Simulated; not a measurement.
# V_Ti (−1) in a 96-atom cell of TiO2 (Pbcn), part 2 of 3

Aim: the structure, spin and electronic states of V_Ti in TiO2 (Pbcn) with charge −1. The model is a cell of 96 host atoms with 1 Ti taken out.

Plane-wave PAW DFT, r2SCAN; relaxation and single points of a defect supercell at fixed charge in a uniform background.

So far. Step 2 (Geometry, r2SCAN): After 80 cycles the residual stands at 4.8, against 0.77 at cycle 41 and a least value of 1.6e-4. The cap of 80 cycles in the input ended the loop.

**3. Relaxing the atoms**

Level of this step: plane-wave PAW DFT, r2SCAN; relaxation of all atoms of a defect supercell at fixed charge in a uniform background; PAW set soft_1.

Each atom starts 0.05 Å or so off its site in a random direction: a symmetric start keeps its symmetry, and would miss off-centre moves and Jahn–Teller distortions. Forces are taken at one point at (¼, ¼, ¼). The cell holds 1 electron more than the neutral one, with a uniform background that keeps it neutral on the whole. The electron count is odd, so at least one spin is unpaired; this run locks the moment at 1 μB.

The mend: a small smearing, so that levels that cross can share an electron.

qm1_M1.relax_smeared/input.yaml

```yaml
crystal:
  lattice:
    - [9.09218302, 0.0, 0.0]
    - [0.0, 11.02768453, 0.0]
    - [0.0, 0.0, 9.78927108]
  atoms:
    - { symbol: Ti, position: [0.25, 0.33790859, 0.375] }
    - { symbol: Ti, position: [0.0, 0.41209141, 0.125] }
[... 2 atom lines left out ...]
    - { symbol: O, position: [0.36443559, 0.30908112, 0.04041709] }
    - { symbol: O, position: [0.11443559, 0.44091888, 0.45958291] }
    - { symbol: O, position: [0.38556441, 0.44091888, 0.29041709] }
[... 1 atom line left out ...]
    - { symbol: O, position: [0.36443559, 0.19091888, 0.29041709] }
[... 2 atom lines left out ...]
    - { symbol: O, position: [0.13556441, 0.19091888, 0.45958291] }
    - { symbol: Ti, position: [0.25, 0.33790859, 0.875] }
    - { symbol: Ti, position: [0.0, 0.41209141, 0.625] }
    - { symbol: Ti, position: [0.25, 0.16209141, 0.625] }
[... 1 atom line left out ...]
    - { symbol: O, position: [0.36443559, 0.30908112, 0.54041709] }
[... 1 atom line left out ...]
    - { symbol: O, position: [0.38556441, 0.44091888, 0.79041709] }
    - { symbol: O, position: [0.13556441, 0.30908112, 0.70958291] }
    - { symbol: O, position: [0.36443559, 0.19091888, 0.79041709] }
[... 1 atom line left out ...]
    - { symbol: O, position: [0.38556441, 0.05908112, 0.54041709] }
[... 9 atom lines left out ...]
    - { symbol: O, position: [0.36443559, 0.69091888, 0.29041709] }
[... 1 atom line left out ...]
    - { symbol: O, position: [0.38556441, 0.55908112, 0.04041709] }
[... 3 atom lines left out ...]
    - { symbol: Ti, position: [0.25, 0.66209141, 0.625] }
[... 1 atom line left out ...]
    - { symbol: O, position: [0.36443559, 0.80908112, 0.54041709] }
[... 3 atom lines left out ...]
    - { symbol: O, position: [0.36443559, 0.69091888, 0.79041709] }
    - { symbol: O, position: [0.11443559, 0.55908112, 0.70958291] }
    - { symbol: O, position: [0.38556441, 0.55908112, 0.54041709] }
[... 1 atom line left out ...]
    - { symbol: Ti, position: [0.75, 0.33790859, 0.375] }
[... 2 atom lines left out ...]
    - { symbol: Ti, position: [0.5, 0.08790859, 0.375] }
[... 1 atom line left out ...]
    - { symbol: O, position: [0.61443559, 0.44091888, 0.45958291] }
[... 1 atom line left out ...]
    - { symbol: O, position: [0.63556441, 0.30908112, 0.20958291] }
[... 3 atom lines left out ...]
    - { symbol: O, position: [0.63556441, 0.19091888, 0.45958291] }
    - { symbol: Ti, position: [0.75, 0.33790859, 0.875] }
    - { symbol: Ti, position: [0.75, 0.16209141, 0.625] }
    - { symbol: Ti, position: [0.5, 0.08790859, 0.875] }
    - { symbol: O, position: [0.86443559, 0.30908112, 0.54041709] }
    - { symbol: O, position: [0.61443559, 0.44091888, 0.95958291] }
    - { symbol: O, position: [0.88556441, 0.44091888, 0.79041709] }
    - { symbol: O, position: [0.63556441, 0.30908112, 0.70958291] }
    - { symbol: O, position: [0.86443559, 0.19091888, 0.79041709] }
    - { symbol: O, position: [0.61443559, 0.05908112, 0.70958291] }
[... 1 atom line left out ...]
    - { symbol: O, position: [0.63556441, 0.19091888, 0.95958291] }
[... 3 atom lines left out ...]
    - { symbol: Ti, position: [0.5, 0.58790859, 0.375] }
[... 5 atom lines left out ...]
    - { symbol: O, position: [0.61443559, 0.55908112, 0.20958291] }
[... 1 atom line left out ...]
    - { symbol: O, position: [0.63556441, 0.69091888, 0.45958291] }
[... 2 atom lines left out ...]
    - { symbol: Ti, position: [0.75, 0.66209141, 0.625] }
    - { symbol: Ti, position: [0.5, 0.58790859, 0.875] }
[... 3 atom lines left out ...]
    - { symbol: O, position: [0.63556441, 0.80908112, 0.70958291] }
[... 1 atom line left out ...]
    - { symbol: O, position: [0.61443559, 0.55908112, 0.70958291] }
    - { symbol: O, position: [0.88556441, 0.55908112, 0.54041709] }
    - { symbol: O, position: [0.63556441, 0.69091888, 0.95958291] }
  host:
    repeats: [2, 2, 2]
    atoms:
      - { symbol: Ti, position: [0.5, 0.67581718, 0.75] }
      - { symbol: Ti, position: [0.0, 0.82418282, 0.25] }
      # ... 10 more atoms of the perfect host
total_charge: -1
basis:
  ecutwfc: 500
  xc_grid: 2
hamiltonian:
  xc: r2scan
  pseudopotentials: { kind: paw, paw: { folder: soft_1 } }
kpoints:
  mp_grid: { grid: [1, 1, 1], shift: [0.25, 0.25, 0.25] }
magnetization:
  spin_polarized: true
  initial_magnetization: 1
  spin_locking: { lock_magnetization: hard }
scf:
  occupations: { method: fermi_dirac, width: 0.01 }
  max_iter: 80
output:
  forces: true
  charged_corrections:
    epsilon: [8.12, 6.56, 7.66]
    static_epsilon: [96.87, 32.6, 88.34]
    defect_position: [0.5, 0.412091, 0.625]
relax:
  f_tol: 0.02
  max_steps: 80
  random_displacement: { amplitude: 0.05, seed: 2906 }
checkpoint:
  write: "../qm1_M1.relax_smeared.run"
  compress: false
  write_wavefunctions: true
  write_every: 100000
```

The run is started by

```
> dft run input.yaml --threads 32 --pin off --max-ram 56524MiB --backend cuda --events-out ev --progress --plain --runs-dir out --max-vram 78GiB
```

Numbers of over 12 decimals in the logs are rounded to 6 here.

What it wrote:

```text
[...]
Crystal: 95 atoms, lattice volume = 981.528 Å³
Basis set: ecut = 500 eV, 24899 PW (Γ), exchange–correlation on 144×162×144 points (8 copies of the dense FFT grid, shifted against one another)
Bands: 474, of which v1, the nominal top of the filled ones, is band 379 counted from 1 (378 counted from 0)
Symmetry: 1 space group operations
k-points: 1
[...]
Starting moments: Σ|m| = 1 μB on 95 of 95 sites
[...]
SCF iter   1: F=—  HF=-114148.958443 eV  |F-HF|=—  |Δ(HF+E_count)|=         —  Δρ=4.63e-2 (↑4.19e-2 ↓4.63e-2)  dr2=8.99e1  dr2_τ=2.72e0  dr2_m=2.34e-1  M=1.000 μB ∫|m|=1.063 μB  β_m=1.20  ethr=3.10e-3  ⟨swp⟩=4.0  Hψ=2920  notcnv=0  defer=112
[...]
SCF iter   2: F=—  HF=-114146.440001 eV  |F-HF|=—  |Δ(HF+E_count)|=    2.52e0  Δρ=3.10e-2 (↑2.55e-2 ↓3.10e-2)  dr2=3.22e1  dr2_τ=6.20e-1  dr2_m=5.00e-1  M=1.000 μB ∫|m|=1.279 μB  β_m=1.20  ethr=3.10e-3  ⟨swp⟩=2.0  Hψ=1593  notcnv=0  defer=174  κ⁻¹=1.0e0(r=1)
[...]
SCF iter  45: F=-114149.028697 eV  HF=-114149.028697 eV  |F-HF|=6.23e-8  |Δ(HF+E_count)|=   1.12e-7  Δρ=5.11e-6 (↑2.11e-6 ↓5.11e-6)  dr2=3.15e-7  dr2_τ=3.27e-9  dr2_m=3.34e-8  M=1.000 μB ∫|m|=3.221 μB  ethr=6.44e-10  ⟨swp⟩=2.5  Hψ=1708  notcnv=0
SCF 1 converged in 45 iterations: F = -114149.028697 eV  dr2 = 3.15e-7
[...]
relax step   1: F+E_penalty+E_count = -114149.02869722 eV  Δ(F+E_penalty+E_count) = +0.000e0 eV  max|allowed force component| = 3.848e0 eV/Å  Δτ_max = 0.0000 Å  (45 SCF iters, dr2 threshold 1.00e-5 eV, accepted)
[... the SCF cycles and remarks between the steps are left out from here to the last step ...]
relax step   4: F+E_penalty+E_count = -114152.56293987 eV  Δ(F+E_penalty+E_count) = -2.682e-1 eV  max|allowed force component| = 4.676e-1 eV/Å  Δτ_max = 0.0676 Å  (10 SCF iters, dr2 threshold 1.00e-4 eV, accepted)
relax step   7: F+E_penalty+E_count = -114152.73033251 eV  Δ(F+E_penalty+E_count) = -1.397e-2 eV  max|allowed force component| = 1.292e-1 eV/Å  Δτ_max = 0.0120 Å  (10 SCF iters, dr2 threshold 3.13e-6 eV, accepted)
relax step  10: F+E_penalty+E_count = -114152.74656386 eV  Δ(F+E_penalty+E_count) = -2.244e-3 eV  max|allowed force component| = 3.412e-2 eV/Å  Δτ_max = 0.0284 Å  (12 SCF iters, dr2 threshold 4.72e-7 eV, accepted)
[...]
SCF 12 converged in 9 iterations: F = -114152.748372 eV  dr2 = 3.01e-7
[...]
relax step  13: F+E_penalty+E_count = -114152.74837210 eV  Δ(F+E_penalty+E_count) = -6.054e-8 eV  max|allowed force component| = 1.922e-2 eV/Å  Δτ_max = 0.0000 Å  (3 SCF iters, accepted)
[...]
- { symbol: Ti, position: [-0.002489, 0.914523, 0.624197] }
    - { symbol: Ti, position: [0.250134, 0.663958, 0.624594] }
    - { symbol: Ti, position: [5.759260964195055e-5, 0.588938, 0.874772] }
    - { symbol: O, position: [0.363660, 0.812675, 0.540170] }
    - { symbol: O, position: [0.115117, 0.939678, 0.960172] }
    - { symbol: O, position: [0.385398, 0.940332, 0.790780] }
    - { symbol: O, position: [0.134900, 0.811322, 0.709660] }
    - { symbol: O, position: [0.364020, 0.690191, 0.789806] }
    - { symbol: O, position: [0.115621, 0.558330, 0.709791] }
    - { symbol: O, position: [0.376686, 0.567804, 0.535489] }
    - { symbol: O, position: [0.135977, 0.690539, 0.958965] }
    - { symbol: Ti, position: [0.760862, 0.329966, 0.370339] }
    - { symbol: Ti, position: [0.500563, 0.414687, 0.125687] }
    - { symbol: Ti, position: [0.749986, 0.162660, 0.120940] }
    - { symbol: Ti, position: [0.501934, 0.087115, 0.373367] }
    - { symbol: O, position: [0.864739, 0.307925, 0.040897] }
    - { symbol: O, position: [0.623107, 0.446415, 0.445368] }
    - { symbol: O, position: [0.887952, 0.440164, 0.289848] }
    - { symbol: O, position: [0.636907, 0.309836, 0.206579] }
    - { symbol: O, position: [0.864344, 0.189295, 0.288780] }
    - { symbol: O, position: [0.614803, 0.059656, 0.209155] }
    - { symbol: O, position: [0.885407, 0.058408, 0.040567] }
    - { symbol: O, position: [0.633664, 0.193876, 0.457708] }
    - { symbol: Ti, position: [0.744432, 0.334474, 0.864648] }
    - { symbol: Ti, position: [0.740346, 0.170394, 0.630306] }
    - { symbol: Ti, position: [0.498142, 0.086051, 0.875476] }
    - { symbol: O, position: [0.868054, 0.309449, 0.538060] }
    - { symbol: O, position: [0.606409, 0.439302, 0.953138] }
    - { symbol: O, position: [0.887890, 0.440719, 0.787836] }
    - { symbol: O, position: [0.646603, 0.299884, 0.712782] }
    - { symbol: O, position: [0.869926, 0.189881, 0.791501] }
    - { symbol: O, position: [0.613109, 0.057239, 0.709618] }
    - { symbol: O, position: [0.885814, 0.059056, 0.540979] }
    - { symbol: O, position: [0.634842, 0.189724, 0.959271] }
    - { symbol: Ti, position: [0.749909, 0.836630, 0.374827] }
    - { symbol: Ti, position: [0.499385, 0.911582, 0.124474] }
    - { symbol: Ti, position: [0.745274, 0.661085, 0.125172] }
    - { symbol: Ti, position: [0.492721, 0.585004, 0.384817] }
    - { symbol: O, position: [0.865711, 0.809837, 0.040235] }
    - { symbol: O, position: [0.614212, 0.941091, 0.458785] }
    - { symbol: O, position: [0.884029, 0.939774, 0.290226] }
    - { symbol: O, position: [0.635372, 0.808881, 0.209488] }
    - { symbol: O, position: [0.864433, 0.690920, 0.290296] }
    - { symbol: O, position: [0.613895, 0.559991, 0.204636] }
    - { symbol: O, position: [0.885345, 0.557347, 0.039529] }
    - { symbol: O, position: [0.635977, 0.689361, 0.459453] }
    - { symbol: Ti, position: [0.750617, 0.836089, 0.877508] }
    - { symbol: Ti, position: [0.502219, 0.912486, 0.626373] }
    - { symbol: Ti, position: [0.750606, 0.661668, 0.624215] }
    - { symbol: Ti, position: [0.505928, 0.585932, 0.865258] }
    - { symbol: O, position: [0.864440, 0.810158, 0.539629] }
    - { symbol: O, position: [0.614411, 0.940678, 0.959971] }
    - { symbol: O, position: [0.885489, 0.941214, 0.791415] }
    - { symbol: O, position: [0.636655, 0.810799, 0.709227] }
    - { symbol: O, position: [0.868708, 0.693195, 0.790742] }
    - { symbol: O, position: [0.624910, 0.568582, 0.715893] }
    - { symbol: O, position: [0.886735, 0.556813, 0.538107] }
    - { symbol: O, position: [0.637339, 0.692306, 0.959969] }
```

The job ended after 22 s (1 × NVIDIA GB200 with 32 threads of Arm Neoverse V2, shared host; peak memory 2.8 GiB).

The steps of the relaxation:

```
step  energy less that of the first step (eV)  largest force component (eV/Å)
   1                                   0.0000                          3.8484
   2                                  -2.4165                          2.0113
   3                                  -3.2660                          0.8674
   4                                  -3.5342                          0.4676
   5                                  -3.2739                          1.5322
   6                                  -3.6877                          0.1617
   7                                  -3.7016                          0.1292
   8                                  -3.7113                          0.0667
   9                                  -3.7156                          0.0421
  10                                  -3.7179                          0.0341
  11                                  -3.7191                          0.0291
  12                                  -3.7197                          0.0192
  13                                  -3.7197                          0.0192
```

Relaxation step 5 was tried and not accepted.

The atoms that moved most (Å, from the sites as typed, ahead of the random displacement, the mean shift of all atoms taken out):

```
atom      dx      dy      dz  length
 O19   0.001   0.019   0.177   0.178
 O54   0.078   0.062  -0.137   0.169
 O93   0.094   0.106   0.064   0.155
 O67   0.099  -0.100   0.034   0.145
Ti62  -0.089   0.093   0.054   0.139
Ti49   0.098  -0.087  -0.043   0.137
 O47  -0.082   0.097  -0.046   0.135
Ti13  -0.050  -0.102   0.055   0.126
```

The largest force component ends at 0.0192 eV/Å, within the tolerance of 0.02 eV/Å. The energy fell by 3.72 eV, counted from the randomly displaced start.

The atoms nearest to the centre after the run:

```
atom  distance (Å)
 O17         1.949
 O67         2.012
 O19         2.100
 O54         2.119
 O47         2.230
 O93         2.249
Ti75         3.028
Ti87         3.035
```

(Part 2 of 3 ends here.)

[Logs are printed without paths, hosts, clocks, repeated set-up lines and the standing remarks that a program may print on its own settings, such as how far it seeks lower states.]

[Hosts, paths, dates, database ids (printed as entryN), source tags and the programs' standing remarks are cut or masked in the printed files.]

[A defect's name tells the site on which it was built; relaxed atoms can leave that site.]

[For some hosts the program warned that the k-mesh of the response run may be too coarse for force constants and the static dielectric constant; such warnings are not shown here.]
